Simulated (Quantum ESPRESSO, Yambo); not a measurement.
# Excitons of InS (Pnnm) on ever denser meshes, part 4 of 4

Aim: the absorption spectrum of InS (Pnnm) with electron-hole interaction, and what each part of the kernel does.

Quantum ESPRESSO 7.5 and Yambo 5.3.0; LDA and many-body steps on it, plane waves. Known limits of the many-body steps: not at the basis limit; no spin-orbit coupling; coarse k mesh; bindings not settled in the k mesh.

So far. Step 16 (k mesh (4×2×4)): The lowest state lies at 2.412 eV, 0.164 eV under the direct gap. Step 17 (Empty states on the mesh, 4×2×6 mesh, 103 bands): On this mesh the gap is 1.025 eV.

The database entry behind the starting cell differs from later determinations by our own check (old, unrefined inner coordinates), so it need not match the best structure at ambient conditions.

**19. k mesh (4×2×6)**

This step: Bethe-Salpeter equation on LDA with a scissors shift, plane waves, norm-conserving pseudopotentials.

bse15.in reads:

```
optics
bss
bse
em1s
dipoles
rim_cut
RandQpts= 1000000
RandGvec= 1 RL
Chimod= "HARTREE"
BSKmod= "SEX"
BSEmod= "resonant"
BSSmod= "d"
BSENGexx= 30 Ry
BSENGBlk= 4 Ry
% BSEQptR
 1 | 1 |
%
% BSEBands
 47 | 58 |
%
% BEnRange
 0 | 6 | eV
%
% BDmRange
 0.1 | 0.1 | eV
%
BEnSteps= 121
% BLongDir
 1 | 0 | 0 |
%
% BndsRnXs
 1 | 103 |
%
NGsBlkXs= 4 Ry
% LongDrXs
 1 | 1 | 1 |
%
% KfnQP_E
 0.762 | 1.0 | 1.0 |
%
WRbsWF
```

Command:

```
OMP_NUM_THREADS=1 mpirun -n 4 yambo -F bse15.in -J bse15 -C bse15 > bse15.log
```

The program printed:

```text
 Yambo, version 5.3.0

 [02] CORE Variables Setup
 =========================

  [... cell, symmetries and grids as in the set-up ...]

  [02.05] Energies & Occupations
  ==============================

  [X] === General ===
  [X] Electronic Temperature                        :  0.000000  0.000000 [eV K]
  [X] Bosonic    Temperature                        :  0.000000  0.000000 [eV K]
  [X] Finite Temperature mode                       : no
  [X] El. density                                   :  0.57973E+24 [cm-3]
[...]
[08.01.04] Independent Particles properties @q1
   ===============================================

   ==========================================================

   [BSE] Exchange components :   3469
   [BSE] Correlation components :   185   637

    [08.01.05.01] Screened interaction header I/O
    =============================================

    [08.01.05.02] Main kernel loop
    ==============================

    [08.01.05.03] Wave-Function Phases
    ==================================

    [BSE] WF phases found       :  65.62500 [o/o]

   [08.01.06] BSE solver(s) @q1
   ============================

   [08.01.07] Diago Solver @q1
   ===========================

 [11] Game Over & Game summary
```

This step gave:

* transitions in the window: 1536
* direct gap of the transition levels: 2.576 eV
* lowest state: 2.429 eV
* first strong exciton (over a fiftieth of the strongest listed): 2.429 eV
* binding of the lowest state below the direct gap: 0.1468 eV
* Coulomb term of one mesh cell: 0.1740 eV

The binding is 0.84 times the screened Coulomb term of one mesh cell (0.17 eV), so it is not shown settled.

The lowest state lies at 2.429 eV, 0.147 eV under the direct gap.

The window of bands is narrower than in the first exciton run, so this row is not like for like with it.

**20. The runs together**

| run | mesh | transitions | broadening (eV) | direct gap (eV) | lowest state (eV) | binding (eV) | mesh cell's term (eV) | tallest peak (eV) | height |
| --- | --- | --- | --- | --- | --- | --- | --- | --- | --- |
| excitons | 4×1×4 | 2304 | 0.1 | 2.813 | 2.519 | 0.294 | 0.360 | 4.10 | 22.2 |
| levels from G0W0 | 4×1×4 | 960 | 0.1 | 2.813 | 2.521 | 0.291 | 0.360 | 4.25 | 16.6 |
| triplet (no exchange term) | 4×1×4 | 960 | 0.1 | 2.813 | 2.467 | 0.346 | 0.360 | - | - |
| field along z | 4×1×4 | 2304 | 0.1 | 2.813 | - | - | - | 4.05 | 21.4 |
| beyond Tamm-Dancoff | 4×1×4 | 960 | 0.1 | 2.813 | 2.519 | 0.294 | 0.360 | 4.10 | 20.2 |
| finite momentum (q 2) | 4×1×4 | 512 | 0.1 | - | 2.616 | - | - | 4.15 | 11.6 |
| finite momentum (q 3) | 4×1×4 | 512 | 0.1 | - | 2.532 | - | - | 4.10 | 2.01 |
| RPA with local fields (no direct term) | 4×1×4 | 2304 | 0.1 | 2.813 | - | - | - | 4.40 | 18.2 |
| k mesh (4×2×4) | 4×2×4 | 2560 | 0.1 | 2.576 | 2.412 | 0.164 | 0.196 | 4.80 | 18.7 |
| k mesh (4×2×6) | 4×2×6 | 1536 | 0.1 | 2.576 | 2.429 | 0.147 | 0.174 | 4.30 | 15.8 |

**21. Summary of results**

- excitons: lowest state 2.519 eV (not settled in the k mesh)
- levels from G0W0: lowest state 2.521 eV (not settled in the k mesh)
- triplet (no exchange term): lowest state 2.467 eV (not settled in the k mesh)
- field along z: tallest peak 4.0 eV
- beyond Tamm-Dancoff: lowest state 2.519 eV (not settled in the k mesh)
- finite momentum (q 2): lowest state 2.616 eV (not settled in the k mesh)
- finite momentum (q 3): lowest state 2.532 eV (not settled in the k mesh)
- RPA with local fields (no direct term): tallest peak 4.4 eV
- k mesh (4×2×4): lowest state 2.412 eV (not settled in the k mesh)
- k mesh (4×2×6): lowest state 2.429 eV (not settled in the k mesh)

On the 4×1×4 mesh the lowest exciton lies at 2.519 eV, 0.294 eV below the direct gap; one cell of the mesh carries a screened Coulomb term of 0.36 eV by a cubic estimate, rough for this lattice, so this binding is not shown settled. That state is dark or weak; the first strong one lies at 2.544 eV. Bindings below are those of the lowest state. Levels from G0W0, against «excitons (4×1×4)»: the lowest state stays within 0.01 eV (keys changed: BSEBands, BEnRange, BEnSteps, KfnQP_E and the band window). Triplet (no exchange term), against «excitons (4×1×4)»: the lowest state moves by −0.052 eV (keys changed: BSEBands, BSENGexx, BEnRange, BEnSteps and the band window). Triplets are dark. Field along z, against «excitons (4×1×4)»: the tallest peak goes from 4.10 eV to 4.05 eV (keys changed: BSSmod, BSHayTrs and BLongDir). Beyond Tamm-Dancoff, against «excitons (4×1×4)»: the lowest state stays within 0.01 eV (keys changed: BSEBands, BSEmod, BEnRange, BEnSteps and the band window). Finite momentum (q 2), against «excitons (4×1×4)»: the lowest state moves by +0.097 eV (keys changed: BSEBands, BSEQptR, BEnRange, BEnSteps and the band window). Finite momentum (q 3), against «excitons (4×1×4)»: the lowest state moves by +0.013 eV (keys changed: BSEBands, BSEQptR, BEnRange, BEnSteps and the band window). RPA with local fields (no direct term), against «excitons (4×1×4)»: the tallest peak goes from 4.10 eV to 4.40 eV (keys changed: BSKmod, BSSmod and BSHayTrs). k mesh (4×2×4), against «excitons (4×1×4)»: the lowest state moves by −0.107 eV (keys changed: BndsRnXs, NGsBlkXs, BSEBands, BSENGBlk, BEnRange, BEnSteps, the mesh and the band window). k mesh (4×2×6), against «k mesh (4×2×4)»: the lowest state moves by +0.017 eV (keys changed: BSEBands, BEnRange, BEnSteps, the mesh and the band window). A rigid shift treats all transitions alike. In the G0W0 table the openings from the upper filled bands to the empty bands at the same k run from +0.60 to +1.19 eV (median +0.95), where the shift is +0.76 eV, so peaks stand off by such differences. Lines within a few meV of each other can be one level split by numerical noise, or distinct levels. Screening is static and electronic alone, and only transitions inside the band window count. The 4×1×4 mesh is coarse for this cell, which bears on the long-range parts of exchange and screening. The many-body steps are scalar-relativistic: spin-orbit coupling is not in them.

[Paths, hosts, dates, memory and timing lines, banners, echoed tables and standing remarks are left out of the program output.]

[Logs are printed without paths, hosts, clocks, repeated set-up lines and the standing remarks that a program may print on its own settings, such as how far it seeks lower states.]

[Runs of the session that timed out or met a known fault of the program may be left out.]

[Hosts, paths, dates, database ids (printed as entryN), source tags and the programs' standing remarks are cut or masked in the printed files.]
